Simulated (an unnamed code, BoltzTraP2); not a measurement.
# Band extrema and thermoelectric coefficients of NaCoO2

Aim: where do the bands of NaCoO2 have their extrema, how heavy are electrons and holes, and what Seebeck coefficient follows?

Main program and level: unnamed code; DFT PBEsol, scalar-relativistic, plane waves, PAW.

## Step 1: Starting point

Symmetry: R3m, No. 160, trigonal system. Conventional cell: a = 3.019 Å, b = 3.019 Å, c = 16.418 Å, α = 90.00°, β = 90.00°, γ = 120.00°. Nearest to Na lie 6 O at 2.38 to 2.44 Å. Nearest to Co lie 6 O at 2.05 Å. Nearest to O lie 3 Co at 2.05 Å and 3 Na at 2.44 Å. O has 3 Co at 2.05 Å and 3 Na at 2.38 Å nearest. Farther neighbours and most contacts between anions are not listed.

## Step 2: A first look on a coarse mesh

A cheap first run: it tells metal from semiconductor and sets the mesh and the occupations of what follows.

Contents of input.yaml:

```yaml
crystal:
  lattice:
    - [1.50955, 0.871539, 5.472544]
    - [-1.50955, 0.871539, 5.472544]
    - [0.0, -1.743078, 5.472544]
  atoms:
    - { symbol: Na, position: [0.831025, 0.831025, 0.831025] }
    - { symbol: Co, position: [0.000565, 0.000565, 0.000565] }
    - { symbol: O, position: [0.601672, 0.601672, 0.601672] }
    - { symbol: O, position: [0.399094, 0.399094, 0.399094] }
kpoints:
  mp_grid: { grid: [9, 9, 9] }
hamiltonian:
  xc: pbesol
scf:
  occupations: { method: gaussian, width: 0.1 }
output:
  forces: true
  stress: true
  eigenvalues: true
```

On the command line:

```sh
dft run input.yaml --threads 2 --pin off --max-ram 5120MiB --backend cpu --events-out ev --progress --plain --runs-dir out
```

Numbers of over 12 decimals in the logs are rounded to 6 here.

The log of the run:

```text
basis.fft_grid_basis auto: the FFT boxes are laid along the combinations [[1, 0, -1], [0, 1, -1], [0, 0, 1]] of the cell's own vectors, 3.019, 3.019 and 5.743 Å long. The dense box has 24×24×40 points. Along the cell's own vectors, as sized, it would have 40×40×40, 2.78 times as many. Of the 6 symmetry operations that the crystal satisfies within crystal.symmetry.tolerance (time reversal apart; of a slab, those that  [...]
Engine: dft, x86_64-unknown-linux-gnu
Pseudopotentials: kind: paw
Pseudopotential: Na, paw, valence charge 9, recommended cutoff 420 eV (normal), Na.paw
Pseudopotential: Co, paw, valence charge 17, recommended cutoff 420 eV (normal), Co.paw
Pseudopotential: O, paw, valence charge 6, recommended cutoff 420 eV (normal), O.paw
Functional definition: PBEsol
  exchange = pbesol_x
  correlation = pbesol_c
Crystal: 4 atoms, lattice volume = 43.199 Å³
Basis set: ecut = 420 eV, 817 PW (Γ), FFT grids on a1−a3, a2−a3, a3, exchange–correlation on 48×48×80 points (8 copies of the dense FFT grid, shifted against one another)
Bands: 23, of which v1, the nominal top of the filled ones, is band 19 counted from 1 (18 counted from 0)
Symmetry: 6 space group operations
Space group: R3m (ITA 160), of the structure as read, at distance tolerance 3.5e-5 Å
k-points: 85 of 729 (time reversal used)
Non-local potential: Na, projectors of the file, l = 0: 3, l = 1: 2, l = 2: 1
Non-local potential: Co, projectors of the file, l = 0: 3, l = 1: 2, l = 2: 3, l = 3: 1
Non-local potential: O, projectors of the file, l = 0: 2, l = 1: 2, l = 2: 1
PAW form: soft (Blöchl's): semilocal exchange-correlation on the pseudo side does not see the compensation charge
PAW frozen core: Na, regenerated for the run's functional, and the local potential with it (the file was generated under x = pbe(κ = 0.804, μ = 0.219515), c = pbe(β = 0.066725))
PAW frozen core: Co, regenerated for the run's functional, and the local potential with it (the file was generated under x = pbe(κ = 0.804, μ = 0.219515), c = pbe(β = 0.066725))
PAW frozen core: O, regenerated for the run's functional, and the local potential with it (the file was generated under x = pbe(κ = 0.804, μ = 0.219515), c = pbe(β = 0.066725))
PAW one-centre angular grid: Na, 110 points (default); XC on 64 Gauss nodes
PAW one-centre angular grid: Co, 590 points (default); XC on 64 Gauss nodes
PAW one-centre angular grid: O, 110 points (default); XC on 64 Gauss nodes
Initial density: superposition of atomic densities (neutral atoms: chi_scale 0, normalization atom), corrected by the library's trained network
Initial wavefunctions: pseudopotential atomic-orbital guess
Functional: x = pbesol(κ = 0.804, μ = 0.123457), c = pbesol(β = 0.046)
SCF iter   1: F=—  HF=-7690.239612 eV  |F-HF|=—  |Δ(HF+E_count)|=         —  Δρ=1.54e-2  dr2=7.71e-2  ethr=1.77e-3  ⟨swp⟩=5.4  Hψ=7168  notcnv=0
preconditioner: auto → none  [insulator: Δε(μ)=0.634 eV  Ē_g=13.522 eV  σ=0.100 eV  W_gap=1.00  n_scr=16 (ndim 8)  ℏωp=29.9 eV  f_vac=0.080  D(μ)=0.00/eV (n_scr^D=0)  ε∞_Penn≈5.9]
SCF iter   2: F=—  HF=-7690.241371 eV  |F-HF|=—  |Δ(HF+E_count)|=   1.76e-3  Δρ=2.34e-2  dr2=1.95e-1  ethr=2.03e-4  ⟨swp⟩=2.0  Hψ=3905  notcnv=0  recentre
SCF iter   3: F=—  HF=-7690.226706 eV  |F-HF|=—  |Δ(HF+E_count)|=   1.47e-2  Δρ=1.26e-2  dr2=6.06e-2  ethr=2.03e-4  ⟨swp⟩=2.0  Hψ=3147  notcnv=0
SCF iter   4: F=—  HF=-7690.219549 eV  |F-HF|=—  |Δ(HF+E_count)|=   7.16e-3  Δρ=1.69e-3  dr2=5.08e-4  ethr=1.60e-4  ⟨swp⟩=2.0  Hψ=2799  notcnv=0
SCF iter   5: F=—  HF=-7690.219683 eV  |F-HF|=—  |Δ(HF+E_count)|=   1.34e-4  Δρ=1.22e-3  dr2=8.23e-4  ethr=1.34e-6  ⟨swp⟩=2.4  Hψ=3128  notcnv=0
SCF iter   6: F=—  HF=-7690.219585 eV  |F-HF|=—  |Δ(HF+E_count)|=   9.83e-5  Δρ=2.99e-4  dr2=3.55e-5  ethr=1.34e-6  ⟨swp⟩=2.1  Hψ=2282  notcnv=0
SCF iter   7: F=—  HF=-7690.219577 eV  |F-HF|=—  |Δ(HF+E_count)|=   7.50e-6  Δρ=9.32e-5  dr2=2.34e-6  ethr=9.34e-8  ⟨swp⟩=2.1  Hψ=2328  notcnv=0
SCF iter   8: F=—  HF=-7690.219577 eV  |F-HF|=—  |Δ(HF+E_count)|=   2.09e-8  Δρ=2.33e-5  dr2=1.53e-7  ethr=6.15e-9  ⟨swp⟩=1.0  Hψ=1955  notcnv=0
SCF iter   9: F=-7690.219578 eV  HF=-7690.219578 eV  |F-HF|=1.78e-9  |Δ(HF+E_count)|=   1.72e-8  Δρ=3.75e-6  dr2=1.69e-9  ethr=2.63e-10  ⟨swp⟩=4.0  Hψ=6420  notcnv=0
SCF 1 converged in 9 iterations: F = -7690.219578 eV  dr2 = 1.69e-9
  greatest PAW one-centre occupation: 1.000 electrons in one spin orbital (limit 2), on the Co atom at site 1 (counted from 0), in its partial waves of l = 1
SCF converged after 9 iterations
Free energy (F): -7690.219578 eV
Harris-Foulkes:  -7690.219578 eV  (|F-HF|=1.78e-9)
Internal energy: -7690.219577 eV  (E = F + TS)
E sigma→0 (E₀):  -7690.219577 eV
Entropy (-TS):   -0.000000 eV (-0.000 meV/atom)
Fermi energy:    8.898187 eV
--- Per-component energies (eV) ---
  E_band       = -570.918975
  E_kinetic    = 911.581732
  E_local      = -5666.512683  (includes V_loc(G=0)·N_el)
  E_nonlocal   = 668.852722
  E_hartree    = 2270.460400
  E_xc         = -338.545085
  E_vxc        = -436.784007  (∫ρ·V_xc dr)
  E_paw        = -2036.179104  (= ΣΔE_a)
  E_vpaw       = -588.984338  (= ΣTr[D̂ρ^β])
  E_aug_tail   = 0.005008  (compensation charges beyond the density's cutoff)
  E_ewald      = -3500.196257
  E_core_change = 0.313689  (= ΣΔE_core)
  E_smearing   = -0.000000  (= −TS)
  E_closure    = -0.000000  (closes the sum)
  Σ components = -7690.219578   (vs F -7690.219578, Δ=0.00e0)
--- Forces (eV/Å), atoms counted from 1 ---
  atom   1  Na     0.00000000     0.00000000    -0.09698416
  atom   2  Co     0.00000000     0.00000000     0.06842389
  atom   3  O      0.00000000     0.00000000     1.76910290
  atom   4  O      0.00000000     0.00000000    -1.74053707
  max |Σ_I F_I| component: 5.56e-6 eV/Å
--- Stress (GPa, compression-positive) ---
      -21.743637       0.000000       0.000000
        0.000000     -21.743637       0.000000
        0.000000       0.000000     -19.337119
  P = ⅓ Tr σ = -20.9415 GPa (-209.415 kbar)
--- Band table (eV; the first three rows and the last of 85) ---
  k-point 0: bands = [... 15 lower, 6.7223, 7.6950, 7.6950, 8.2720, 10.1355, 10.1355, 11.5843, 16.0382]
  k-point 1: bands = [... 15 lower, 6.6515, 7.8108, 7.9346, 8.3393, 9.8716, 10.0740, 12.1382, 16.5367]
  k-point 2: bands = [... 15 lower, 6.6412, 7.8255, 8.2082, 8.4209, 9.5380, 9.9789, 13.2826, 17.3644]
  k-point 84: bands = [... 15 lower, 6.4572, 7.8082, 7.9389, 8.5145, 9.7461, 10.0512, 13.6683, 14.7108]
```

Elapsed: 2.5 s, on 2 threads of Intel Xeon Platinum 8488C (Sapphire Rapids), shared host; peak memory 0.42 GiB; 4.9 s of CPU time.

This run has no spin polarisation, although Co can carry a moment.

This step gave:

* free energy: -7690.2196 eV
* pressure: -20.94 GPa
* energy per atom: -1922.5549 eV
* volume per atom: 10.80 Å³
* VBM k: 0.2222, 0.4444, 0.4444
* CBM k: 0.2222, 0.4444, 0.4444
* gap on the ground-state mesh: 0.6389 eV
* direct gap on the ground-state mesh: 0.6389 eV

Force by atom:

```tsv
atom	x (eV/Å)	y (eV/Å)	z (eV/Å)	size
Na1	0.00	0.00	-0.10	0.10
Co2	0.00	0.00	0.07	0.07
O3	0.00	0.00	1.77	1.77
O4	0.00	0.00	-1.74	1.74
```

The cell starts stretched (-20.9 GPa), and the mesh shows a gap of 0.64 eV.

## Step 3: Rough relaxation

The start is far from rest, so a rough relaxation on the coarse mesh comes first.

input.yaml, as its differences from that of step 2:

```diff
@@ -20 +20,6 @@
   eigenvalues: true
+relax:
+  adjacent_minimum: "off"
+  f_tol: 0.05
+  max_steps: 80
+  cell: { stress_tol: 0.5 }
```

The log of the run:

```text
[...]
Crystal: 4 atoms, lattice volume = 43.199 Å³
Basis set: ecut = 420 eV, 817 PW (Γ), FFT grids on a1−a3, a2−a3, a3, exchange–correlation on 48×48×80 points (8 copies of the dense FFT grid, shifted against one another)
Bands: 23, of which v1, the nominal top of the filled ones, is band 19 counted from 1 (18 counted from 0)
Symmetry: 6 space group operations
[...]
k-points: 85 of 729 (time reversal used)
[...]
SCF iter   1: F=—  HF=-7690.239612 eV  |F-HF|=—  |Δ(HF+E_count)|=         —  Δρ=1.54e-2  dr2=7.71e-2  ethr=1.77e-3  ⟨swp⟩=5.4  Hψ=7168  notcnv=0
[...]
SCF iter   9: F=-7690.219578 eV  HF=-7690.219578 eV  |F-HF|=1.78e-9  |Δ(HF+E_count)|=   1.72e-8  Δρ=3.75e-6  dr2=1.69e-9  ethr=2.63e-10  ⟨swp⟩=4.0  Hψ=6421  notcnv=0
SCF 1 converged in 9 iterations: F = -7690.219578 eV  dr2 = 1.69e-9
[...]
relax step   1: F+E_penalty+E_count = -7690.21957751 eV  Δ(F+E_penalty+E_count) = +0.000e0 eV  max|allowed force component| = 1.769e0 eV/Å  Δτ_max = 0.0000 Å  P = -20.941 GPa  Ω = 43.199 Å³  (9 SCF iters, dr2 threshold 1.00e-7 eV, accepted)
Crystal: 4 atoms, lattice volume = 40.293 Å³
Basis set: ecut = 420 eV, 791 PW (Γ), FFT grids on a1−a3, a2−a3, a3, exchange–correlation on 48×48×80 points (8 copies of the dense FFT grid, shifted against one another)
[...]
iter 1 solved again at ethr=8.30e-5 eV; its pass at ethr=3.10e-3 eV (dr2=3.15e-2 eV) is discarded
[...]
SCF iter   8: F=-7690.635679 eV  HF=-7690.635679 eV  |F-HF|=4.44e-8  |Δ(HF+E_count)|=   1.48e-6  Δρ=2.38e-5  dr2=6.03e-8  ethr=1.05e-9  ⟨swp⟩=3.1  Hψ=8129  notcnv=0
SCF 2 converged in 8 iterations: F = -7690.635679 eV  dr2 = 6.03e-8
relax step   2: F+E_penalty+E_count = -7690.63567893 eV  Δ(F+E_penalty+E_count) = -4.161e-1 eV  max|allowed force component| = 9.513e-1 eV/Å  Δτ_max = 0.0372 Å  P = -11.976 GPa  Ω = 40.293 Å³  energy of the carried Pulay correction = +1.185e-2 eV  (8 SCF iters, dr2 threshold 4.00e-7 eV, accepted)
Crystal: 4 atoms, lattice volume = 36.922 Å³
Basis set: ecut = 420 eV, 725 PW (Γ), FFT grids on a1−a3, a2−a3, a3, exchange–correlation on 48×48×80 points (8 copies of the dense FFT grid, shifted against one another)
[...]
SCF iter   9: F=-7690.760785 eV  HF=-7690.760785 eV  |F-HF|=2.07e-8  |Δ(HF+E_count)|=   8.10e-8  Δρ=1.05e-5  dr2=2.62e-8  ethr=1.05e-9  ⟨swp⟩=3.0  Hψ=7277  notcnv=0
SCF 3 converged in 9 iterations: F = -7690.760785 eV  dr2 = 2.62e-8
relax step   3: F+E_penalty+E_count = -7690.76078519 eV  Δ(F+E_penalty+E_count) = -1.251e-1 eV  max|allowed force component| = 4.159e-1 eV/Å  Δτ_max = 0.0390 Å  P = +5.192 GPa  Ω = 36.922 Å³  energy of the carried Pulay correction = +2.668e-2 eV  (9 SCF iters, dr2 threshold 4.00e-7 eV, accepted)
[...]
relax step   4: F+E_penalty+E_count = -7690.77537347 eV  Δ(F+E_penalty+E_count) = -1.459e-2 eV  max|allowed force component| = 5.618e-2 eV/Å  Δτ_max = 0.0160 Å  P = -0.115 GPa  Ω = 37.684 Å³  energy of the carried Pulay correction = +2.322e-2 eV  (7 SCF iters, dr2 threshold 4.00e-7 eV, accepted)
[...]
relax step   5: F+E_penalty+E_count = -7690.77558989 eV  Δ(F+E_penalty+E_count) = -2.164e-4 eV  max|allowed force component| = 1.052e-2 eV/Å  Δτ_max = 0.0034 Å  P = +0.038 GPa  Ω = 37.704 Å³  energy of the carried Pulay correction = +2.313e-2 eV  (6 SCF iters, dr2 threshold 1.97e-7 eV, accepted)
[...]
relax step   6: F+E_penalty+E_count = -7690.76316832 eV  Δ(F+E_penalty+E_count) = +1.242e-2 eV  max|allowed force component| = 9.559e-3 eV/Å  Δτ_max = 0.0000 Å  P = -0.518 GPa  Ω = 37.704 Å³  stress off target by 5.43e-1 GPa  SCF on the basis re-selected at this cell (its energy is not comparable with the rows above)  (7 SCF iters)
[...]
relax step   7: F+E_penalty+E_count = -7690.76394376 eV  Δ(F+E_penalty+E_count) = -7.754e-4 eV  max|allowed force component| = 2.739e-3 eV/Å  Δτ_max = 0.0014 Å  P = +0.008 GPa  Ω = 37.583 Å³  energy of the carried Pulay correction = +5.834e-4 eV  (6 SCF iters, dr2 threshold 4.00e-7 eV, accepted)
[...]
SCF iter   6: F=-7690.763432 eV  HF=-7690.763432 eV  |F-HF|=2.91e-11  |Δ(HF+E_count)|=  5.98e-10  Δρ=5.39e-7  dr2=7.62e-11  ethr=1.05e-11  ⟨swp⟩=4.0  Hψ=6273  notcnv=0
SCF 8 converged in 6 iterations: F = -7690.763432 eV  dr2 = 7.62e-11
relax step   8: F+E_penalty+E_count = -7690.76343186 eV  Δ(F+E_penalty+E_count) = +5.119e-4 eV  max|allowed force component| = 2.741e-3 eV/Å  Δτ_max = 0.0000 Å  P = -0.011 GPa  Ω = 37.583 Å³  stress off target by 1.89e-2 GPa  SCF on the basis re-selected at this cell (its energy is not comparable with the rows above)  (6 SCF iters)
[...]
SCF converged after 6 iterations
Free energy (F): -7690.763432 eV
[...]
Internal energy: -7690.763432 eV  (E = F + TS)
E sigma→0 (E₀):  -7690.763432 eV
Fermi energy:    11.472151 eV
[...]
--- Forces (eV/Å), atoms counted from 1 ---
  atom   1  Na     0.00000000     0.00000000    -0.00014275
  atom   2  Co    -0.00000000     0.00000000    -0.00242658
  atom   3  O      0.00000000     0.00000000    -0.00017271
  atom   4  O     -0.00000000    -0.00000000     0.00274044
  max |Σ_I F_I| component: 1.60e-6 eV/Å
--- Stress (GPa, compression-positive) ---
       -0.018895       0.000000      -0.000000
        0.000000      -0.018895      -0.000000
       -0.000000      -0.000000       0.004988
  P = ⅓ Tr σ = -0.0109 GPa (-0.109 kbar)
--- Band table (eV; the first three rows and the last of 85) ---
  k-point 0: bands = [... 15 lower, 8.6757, 9.7969, 9.7969, 10.7148, 13.0801, 13.0801, 14.3176, 19.0906]
  k-point 1: bands = [... 15 lower, 8.5614, 9.9911, 10.1233, 10.7669, 12.7397, 12.9929, 14.8212, 19.6423]
  k-point 2: bands = [... 15 lower, 8.6350, 10.0771, 10.4791, 10.8154, 12.2866, 12.8581, 15.8428, 20.7360]
  k-point 84: bands = [... 15 lower, 8.3082, 9.9778, 10.1273, 11.0073, 12.5989, 12.9716, 16.1446, 18.3935]
--- Relaxed structure (6 steps of the walk, 6 accepted, 2 SCFs on fresh bases) ---
  F+E_penalty+E_count = -7690.76343186 eV   max|allowed force component| = 2.741e-3 eV/Å   (the final SCF, on the basis selected at the relaxed cell)
  cell:  # Å, volume = 37.5829 Å³
    - [1.436444, 0.829331, 5.258020]
    - [-1.436444, 0.829331, 5.258020]
    - [0, -1.658663, 5.258020]
  atoms:
    - { symbol: Na, position: [0.830379, 0.830379, 0.830379] }
    - { symbol: Co, position: [0.000884217, 0.000884217, 0.000884217] }
    - { symbol: O, position: [0.605493, 0.605493, 0.605493] }
    - { symbol: O, position: [0.395600, 0.395600, 0.395600] }
```

It took 22 s on 2 threads; peak memory 0.48 GiB.

Relaxation path:

```tsv
step	energy less that of the first step (eV)	largest force component (eV/Å)	pressure (GPa)	volume (Å³)
1	0.0000	1.7691	-20.94	43.20
2	-0.4161	0.9513	-11.98	40.29
3	-0.5412	0.4159	5.19	36.92
4	-0.5558	0.0562	-0.11	37.68
5	-0.5560	0.0105	0.04	37.70
6*	-0.5436	0.0096	-0.52	37.70
7	-0.5444	0.0027	0.01	37.58
8*	-0.5439	0.0027	-0.01	37.58
```

Relaxation steps marked * repeat the geometry before them on a plane-wave basis chosen anew for their cell, so energy and pressure can jump there.

Forces are held to the 6 operations that the run works with; a distortion that breaks them can't arise in this run.

```tsv
conventional cell, symmetrised	before	after	change
a (Å)	3.019	2.873	-4.8 %
b (Å)	3.019	2.873	-4.8 %
c (Å)	16.418	15.774	-3.9 %
volume (Å³/atom)	10.80	9.40	-13.0 %
```

The atoms that moved most (Å, as changes of fractional coordinates times the final cell):

```tsv
atom	dx	dy	dz	length
O3	0.000	0.000	0.060	0.060
O4	0.000	0.000	-0.055	0.055
Na1	0.000	0.000	-0.010	0.010
Co2	0.000	0.000	0.005	0.005
```

The relaxed structure:

```xyz
4
Lattice="1.4364 0.8293 5.2580 -1.4364 0.8293 5.2580 0.0000 -1.6587 5.2580" Properties=species:S:1:pos:R:3 pbc="T T T"
Na    0.0000    0.0000   13.0984
Co    0.0000    0.0000    0.0139
O     0.0000    0.0000    9.5511
O     0.0000    0.0000    6.2402
```

This step gave:

| Property | Result |
| --- | --- |
| free energy | -7690.7634 eV |
| pressure | -0.01093 GPa |
| energy per atom | -1922.6909 eV |
| volume per atom | 9.396 Å³ |
| VBM k | 0.3333, 0.4444, -0.4444 |
| gap on the ground-state mesh | 0.9101 eV |
| direct gap on the ground-state mesh | 0.9201 eV |

The relaxation ends with a largest force component of 0.0027 eV/Å and a pressure of -0.01 GPa.

(Continued in part 2 of 4.)

[Launcher and loader lines and one remark on files are left out of these logs.]

[Logs are printed without paths, hosts, clocks, repeated set-up lines and the standing remarks that a program may print on its own settings, such as how far it seeks lower states.]

[Hosts, paths, dates, database ids (printed as entryN), source tags and the programs' standing remarks are cut or masked in the printed files.]
